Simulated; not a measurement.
**The vacancy V_Br in KBr (Fm-3m) at charge +1**

One charge state (+1) of a vacancy in KBr (Fm-3m), run in a cell of 54 host atoms with 1 Br taken out.

Calculated with an electronic-structure code; plane-wave PAW DFT, PBEsol; relaxation and single points of a defect supercell at fixed charge in a uniform background.

### Step 1. The starting structure

The cell holds 53 atoms: 27 K and 26 Br. Its edges and angles: a = 13.895 Å, b = 13.895 Å, c = 13.895 Å, α = 60.0°, β = 60.0°, γ = 60.0°. It derives from KBr (space group Fm-3m). Nearest the centre at fractional (0.500, 0.500, 0.500): K46 at 3.27 Å, K50 at 3.27 Å, K34 at 3.27 Å, K28 at 3.27 Å, K44 at 3.27 Å, K32 at 3.27 Å, Br10 at 4.63 Å, Br22 at 4.63 Å. The cell carries charge +1.

Coordinates:

```xyz
53
Lattice="0.0000 9.8249 9.8249 9.8249 0.0000 9.8249 9.8249 9.8249 0.0000" Properties=species:S:1:pos:R:3 pbc="T T T"
K     0.0000    0.0000    0.0000
Br    3.2750    3.2750    3.2750
K     3.2750    3.2750    0.0000
Br    6.5499    6.5499    3.2750
K     6.5499    6.5499    0.0000
Br    9.8249    9.8249    3.2750
K     3.2750    0.0000    3.2750
Br    6.5499    3.2750    6.5499
K     6.5499    3.2750    3.2750
Br    9.8249    6.5499    6.5499
K     9.8249    6.5499    3.2750
Br   13.0999    9.8249    6.5499
K     6.5499    0.0000    6.5499
Br    9.8249    3.2750    9.8249
K     9.8249    3.2750    6.5499
Br   13.0999    6.5499    9.8249
K    13.0999    6.5499    6.5499
Br   16.3748    9.8249    9.8249
K     0.0000    3.2750    3.2750
Br    3.2750    6.5499    6.5499
K     3.2750    6.5499    3.2750
Br    6.5499    9.8249    6.5499
K     6.5499    9.8249    3.2750
Br    9.8249   13.0999    6.5499
K     3.2750    3.2750    6.5499
Br    6.5499    6.5499    9.8249
K     6.5499    6.5499    6.5499
K     9.8249    9.8249    6.5499
Br   13.0999   13.0999    9.8249
K     6.5499    3.2750    9.8249
Br    9.8249    6.5499   13.0999
K     9.8249    6.5499    9.8249
Br   13.0999    9.8249   13.0999
K    13.0999    9.8249    9.8249
Br   16.3748   13.0999   13.0999
K     0.0000    6.5499    6.5499
Br    3.2750    9.8249    9.8249
K     3.2750    9.8249    6.5499
Br    6.5499   13.0999    9.8249
K     6.5499   13.0999    6.5499
Br    9.8249   16.3748    9.8249
K     3.2750    6.5499    9.8249
Br    6.5499    9.8249   13.0999
K     6.5499    9.8249    9.8249
Br    9.8249   13.0999   13.0999
K     9.8249   13.0999    9.8249
Br   13.0999   16.3748   13.0999
K     6.5499    6.5499   13.0999
Br    9.8249    9.8249   16.3748
K     9.8249    9.8249   13.0999
Br   13.0999   13.0999   16.3748
K    13.0999   13.0999   13.0999
Br   16.3748   16.3748   16.3748
```

The host's dielectric constants go in as inputs: 2.62 for the electrons alone, 5.31 with the ions, from a response run on this crystal (DFPT, PBEsol) at that run's own cell.

The cell's shortest repeat is 13.9 Å.

### Step 2. Relaxation, PBEsol

Random displacements of about 0.05 Å break the site symmetry at the start, so that the relaxation can reach a distorted minimum if there is one. Forces are taken at one point at (¼, ¼, ¼). The cell holds 1 electron fewer than the neutral one, with a uniform background that keeps it neutral on the whole.

qp1.relax/input.yaml

```yaml
crystal:
  lattice:
    - [0.0, 3.27496591, 3.27496591]
    - [3.27496591, 0.0, 3.27496591]
    - [3.27496591, 3.27496591, 0.0]
  atoms:
    - { symbol: K, position: [0.0, 0.0, 0.0] }
    - { symbol: Br, position: [0.5, 0.5, 0.5] }
  supercell: [3, 3, 3]
  defects: [{ vacancy: 27 }]
total_charge: 1
basis:
  ecutwfc: 420
  xc_grid: 2
hamiltonian:
  xc: pbesol
  pseudopotentials: { kind: paw, paw: { folder: soft_1 }, xc_functional: pbe }
kpoints:
  mp_grid: { grid: [1, 1, 1], shift: [0.25, 0.25, 0.25] }
scf:
  occupations: { method: fixed }
  max_iter: 60
output:
  forces: true
  charged_corrections: { epsilon: 2.62, static_epsilon: 5.31 }
relax:
  f_tol: 0.02
  max_steps: 80
  random_displacement: { amplitude: 0.05, seed: 6245 }
checkpoint:
  write: "../qp1.relax.run"
  compress: false
  write_wavefunctions: true
  write_every: 100000
```

Launch:

```sh
> dft run input.yaml --threads 4 --pin off --max-ram 15073MiB --backend cpu --events-out ev --progress --plain --runs-dir out
```

Numbers of over 12 decimals in the logs are rounded to 6 here.

Log:

```text
[... repeated set-up lines and file paths are left out, and long positions are rounded to six places ...]
Engine: dft, aarch64-unknown-linux-gnu
Pseudopotentials: kind: paw
Pseudopotential: K, paw, valence charge 9, recommended cutoff 420 eV (normal), soft_1/K.paw
Pseudopotential: Br, paw, valence charge 7, recommended cutoff 420 eV (normal), soft_1/Br.paw
Functional definition: PBEsol
  exchange = pbesol_x
  correlation = pbesol_c
Crystal: 53 atoms, lattice volume = 1896.768 Å³
Basis set: ecut = 420 eV, 37117 PW (Γ), exchange–correlation on 192×192×192 points (8 copies of the dense FFT grid, shifted against one another)
Bands: 265, of which v1, the nominal top of the filled ones, is band 212 counted from 1 (211 counted from 0)
Symmetry: 1 space group operations
k-points: 1
Non-local potential: K, projectors of the file, l = 0: 3, l = 1: 2, l = 2: 2
Non-local potential: Br, projectors of the file, l = 0: 2, l = 1: 2, l = 2: 2
PAW form: soft (Blöchl's): semilocal exchange-correlation on the pseudo side does not see the compensation charge
PAW frozen core: K, regenerated for the run's functional, and the local potential with it (the file was generated under x = pbe(κ = 0.804, μ = 0.219515), c = pbe(β = 0.066725))
PAW frozen core: Br, regenerated for the run's functional, and the local potential with it (the file was generated under x = pbe(κ = 0.804, μ = 0.219515), c = pbe(β = 0.066725))
PAW one-centre angular grid: K, 110 points (default); XC on 64 Gauss nodes
PAW one-centre angular grid: Br, 110 points (default); XC on 64 Gauss nodes
Initial density: superposition of atomic densities (chi_scale 0.1, normalization cell, long waves kept (reshape's long-wave potential 0.22 eV rms))
Initial wavefunctions: pseudopotential atomic-orbital guess
Functional: x = pbesol(κ = 0.804, μ = 0.123457), c = pbesol(β = 0.046)
SCF iter   1: F=—  HF=-112194.852242 eV  |F-HF|=—  |Δ(HF+E_count)|=         —  Δρ=3.68e-2  dr2=4.35e1  ethr=3.10e-3  ⟨swp⟩=5.0  Hψ=766  notcnv=0  defer=50
preconditioner: auto → Resta (q_TF=auto, 2.125 Å⁻¹)  ε∞=2.3  [insulator: Δε(μ)=2.181 eV  Ē_g=14.222 eV  n_scr=330 (ndim 8)  ℏωp=16.4 eV  f_vac=0.001  ε∞_Penn≈2.3]
SCF iter   2: F=—  HF=-112177.742504 eV  |F-HF|=—  |Δ(HF+E_count)|=    1.71e1  Δρ=1.12e-2  dr2=5.25e0  ethr=3.10e-3  ⟨swp⟩=3.0  Hψ=501  notcnv=0  defer=51
SCF iter   3: F=—  HF=-112175.780814 eV  |F-HF|=—  |Δ(HF+E_count)|=    1.96e0  Δρ=4.59e-3  dr2=5.63e-1  ethr=1.24e-3  ⟨swp⟩=2.0  Hψ=431  notcnv=0  defer=51
SCF iter   4: F=—  HF=-112175.870516 eV  |F-HF|=—  |Δ(HF+E_count)|=   8.97e-2  Δρ=8.16e-4  dr2=3.23e-2  ethr=1.33e-4  ⟨swp⟩=3.0  Hψ=298  notcnv=0  defer=51
SCF iter   5: F=—  HF=-112175.891721 eV  |F-HF|=—  |Δ(HF+E_count)|=   2.12e-2  Δρ=3.07e-4  dr2=3.13e-3  ethr=7.62e-6  ⟨swp⟩=4.0  Hψ=407  notcnv=0  defer=51
SCF iter   6: F=—  HF=-112175.898288 eV  |F-HF|=—  |Δ(HF+E_count)|=   6.57e-3  Δρ=1.07e-4  dr2=3.45e-4  ethr=7.38e-7  ⟨swp⟩=4.0  Hψ=456  notcnv=0  defer=51
SCF iter   7: F=—  HF=-112175.898432 eV  |F-HF|=—  |Δ(HF+E_count)|=   1.44e-4  Δρ=3.19e-5  dr2=2.52e-5  ethr=8.13e-8  ⟨swp⟩=3.0  Hψ=576  notcnv=0  defer=51
SCF iter   8: F=-112175.898492 eV  HF=-112175.898489 eV  |F-HF|=3.28e-6  |Δ(HF+E_count)|=   5.71e-5  Δρ=5.39e-6  dr2=1.49e-6  ethr=2.36e-9  ⟨swp⟩=4.0  Hψ=804  notcnv=0
SCF 1 converged in 8 iterations: F = -112175.898492 eV  dr2 = 1.49e-6
  greatest PAW one-centre occupation: 0.987 electrons in one spin orbital (limit 2), on the K atom at site 35 (counted from 0), in its partial waves of l = 0
relax step   1: F+E_penalty+E_count = -112175.89849239 eV  Δ(F+E_penalty+E_count) = +0.000e0 eV  max|allowed force component| = 5.205e-1 eV/Å  Δτ_max = 0.0000 Å  (8 SCF iters, dr2 threshold 1.00e-5 eV, accepted)
[... the SCF cycles and remarks between the steps are left out from here to the last step ...]
relax step   2: F+E_penalty+E_count = -112176.38901796 eV  Δ(F+E_penalty+E_count) = -4.905e-1 eV  max|allowed force component| = 1.825e-1 eV/Å  Δτ_max = 0.1904 Å  (6 SCF iters, dr2 threshold 1.69e-5 eV, accepted)
relax step   3: F+E_penalty+E_count = -112176.46525699 eV  Δ(F+E_penalty+E_count) = -7.624e-2 eV  max|allowed force component| = 1.400e-2 eV/Å  Δτ_max = 0.1066 Å  (6 SCF iters, dr2 threshold 2.08e-6 eV, accepted)
iter 1 solved again at ethr=5.63e-11 eV; its pass at ethr=3.10e-3 eV (dr2=2.39e-7 eV) is discarded
SCF iter   1: F=—  HF=-112176.465277 eV  |F-HF|=—  |Δ(HF+E_count)|=         —  Δρ=2.76e-6  dr2=2.39e-7  ethr=5.63e-11  ⟨swp⟩=1.0  Hψ=711  notcnv=0  defer=51
SCF iter   2: F=-112176.465257 eV  HF=-112176.465257 eV  |F-HF|=8.96e-9  |Δ(HF+E_count)|=   1.97e-5  Δρ=1.42e-6  dr2=9.59e-8  ethr=2.36e-11  ⟨swp⟩=2.0  Hψ=855  notcnv=0
SCF 4 converged in 2 iterations: F = -112176.465257 eV  dr2 = 9.59e-8
relax step   4: F+E_penalty+E_count = -112176.46525703 eV  Δ(F+E_penalty+E_count) = -3.913e-8 eV  max|allowed force component| = 1.403e-2 eV/Å  Δτ_max = 0.0000 Å  (2 SCF iters, accepted)
NSCF: frozen V_eff on 1 k-points
the band table was solved once a step of the walk had ended and its energy, with any forces and stress, was formed, with the checks that follow a solve (1355 applications of the Hamiltonian). They found nothing against the state; [...]
SCF converged after 2 iterations
Free energy (F): -112176.465257 eV
Harris-Foulkes:  -112176.465257 eV  (|F-HF|=8.96e-9)
Internal energy: -112176.465257 eV  (E = F + TS)
E sigma→0 (E₀):  -112176.465257 eV
Fermi energy:    1.035806 eV
--- Per-component energies (eV) ---
  E_band       = -3561.052162
  E_kinetic    = 10312.160441
  E_local      = -22357.079772  (includes V_loc(G=0)·N_el)
  E_nonlocal   = 1713.175564
  E_hartree    = 7499.113074
  E_xc         = -8690.606678
  E_vxc        = -7282.709431  (∫ρ·V_xc dr)
  E_paw        = -79566.355278  (= ΣΔE_a)
  E_vpaw       = -944.833177  (= ΣTr[D̂ρ^β])
  E_aug_tail   = -0.000148  (compensation charges beyond the density's cutoff)
  E_ewald      = -21092.184406
  E_core_change = 5.311946  (= ΣΔE_core)
  E_smearing   = -0.000000  (= −TS)
  E_closure    = 0.000000  (closes the sum)
  E_deformation_potential = 9.458358  (in the stress; not in F)
  Σ components = -112176.465257   (vs F -112176.465257, Δ=0.00e0)
--- Forces (eV/Å), atoms counted from 1 ---
  atom   1  K     -0.00181152    -0.00009157     0.00098836
  atom   2  Br    -0.00014294     0.00132422    -0.00201601
  [... 25 atoms left out ...]
  atom  28  K     -0.00043393    -0.00323212     0.01225955
  [... 2 atoms left out ...]
  atom  31  Br    -0.00096983    -0.00387077     0.00011459
  atom  32  K      0.00004706     0.01053689    -0.00015809
  [... 1 atom left out ...]
  atom  34  K     -0.01402724     0.00174103     0.00299078
  [... 4 atoms left out ...]
  atom  39  Br     0.00044921     0.00139825     0.00105266
  [... 3 atoms left out ...]
  atom  43  Br    -0.00405094     0.00071840     0.00232679
  atom  44  K      0.01379603    -0.00220780     0.00101538
  atom  45  Br    -0.00207967     0.00081951     0.00263239
  atom  46  K      0.00162862    -0.01172292    -0.00077047
  [... 3 atoms left out ...]
  atom  50  K      0.00306385     0.00044498    -0.01403286
  [... 3 atoms left out ...]
  max |Σ_I F_I| component: 2.54e-5 eV/Å
--- Charged-cell corrections in eV (Makov–Payne, q = +1.000 e, ε = 5.310) ---
  F (periodic)     = -112176.465257  (uncorrected; the corrections below are reported, never added to it)
  E_corr1          = +0.316370  (monopole, q²α_M/2εL)
  F Makov-Payne    = -112176.148887  (F + E_corr1; no measured alignment; for a localised charge, not one spread in a band: unchecked)
  no potential alignment in this run, which stands beside a crystal: run the host's input off dft write-host-input, and read the two finished runs by dft place-levels (neither reads a slab, a wire or a sheet, whose cell leaves a vacuum)
--- Band table (eV) ---
  k-point 0: bands = ["-26.7153", "-26.7132", "-26.7128", "-26.7121", [... 257 left out ...] "8.8749", "8.9368", "8.9374", "9.0416"]
--- Relaxed structure (4 steps of the walk, 4 accepted, 0 SCFs on fresh bases) ---
  F+E_penalty+E_count = -112176.46525703 eV   max|allowed force component| = 1.403e-2 eV/Å
  atoms:
    - { symbol: K, position: [-0.000440, 0.000277, 0.000123] }
    - { symbol: Br, position: [0.165787, 0.166864, 0.166291] }
    [... 25 atoms left out ...]
    - { symbol: K, position: [0.320936, 0.320908, 0.679197] }
    [... 2 atoms left out ...]
    - { symbol: Br, position: [0.499791, 0.827989, 0.172280] }
    - { symbol: K, position: [0.320904, 0.679054, 0.320991] }
    [... 1 atom left out ...]
    - { symbol: K, position: [0.320232, 0.679126, 0.679291] }
    [... 4 atoms left out ...]
    - { symbol: Br, position: [0.827491, 0.172189, 0.500005] }
    [... 3 atoms left out ...]
    - { symbol: Br, position: [0.827072, 0.500332, 0.172385] }
    - { symbol: K, position: [0.678649, 0.321064, 0.321117] }
    - { symbol: Br, position: [0.827213, 0.500167, 0.500293] }
    - { symbol: K, position: [0.678669, 0.321081, 0.679006] }
    [... 3 atoms left out ...]
    - { symbol: K, position: [0.678755, 0.679190, 0.321002] }
    [... 3 atoms left out ...]
```

The job ended after 80 s (4 threads of Arm Neoverse V1, shared host; peak memory 2.9 GiB; 5.1 min of CPU time).

The steps of the relaxation:

```csv
step,energy less that of the first step (eV),largest force component (eV/Å)
1,0.0000,0.5205
2,-0.4905,0.1825
3,-0.5668,0.0140
4,-0.5668,0.0140
```

The atoms that moved most (Å, from the sites as typed, ahead of the random displacement, the mean shift of all atoms taken out):

```csv
atom,dx,dy,dz,length
K34,0.244,-0.001,-0.004,0.245
K50,0.000,0.001,0.244,0.244
K46,-0.001,0.243,0.000,0.243
K44,-0.243,0.001,0.000,0.243
K28,-0.001,0.005,-0.241,0.241
K32,-0.002,-0.240,0.002,0.240
Br10,-0.001,0.059,0.058,0.083
Br33,-0.055,0.001,-0.059,0.081
```

The largest force component ends at 0.0140 eV/Å, within the tolerance of 0.02 eV/Å. The energy fell by 0.57 eV, counted from the randomly displaced start.

Neighbours of the ideal centre at the end:

```csv
atom,distance (Å)
K46,3.514
K44,3.516
K50,3.517
K32,3.518
K28,3.519
K34,3.521
Br43,4.548
Br45,4.550
Br33,4.551
Br39,4.553
Br10,4.553
Br29,4.554
Br22,4.555
Br26,4.555
Br31,4.555
Br24,4.556
```

(Continued in part 2 of 2.)

[Logs are printed without paths, hosts, clocks, repeated set-up lines and the standing remarks that a program may print on its own settings, such as how far it seeks lower states.]

[Hosts, paths, dates, database ids (printed as entryN), source tags and the programs' standing remarks are cut or masked in the printed files.]

[A defect's name tells the site on which it was built; relaxed atoms can leave that site.]

[For some hosts the program warned that the k-mesh of the response run may be too coarse for force constants and the static dielectric constant; such warnings are not shown here.]
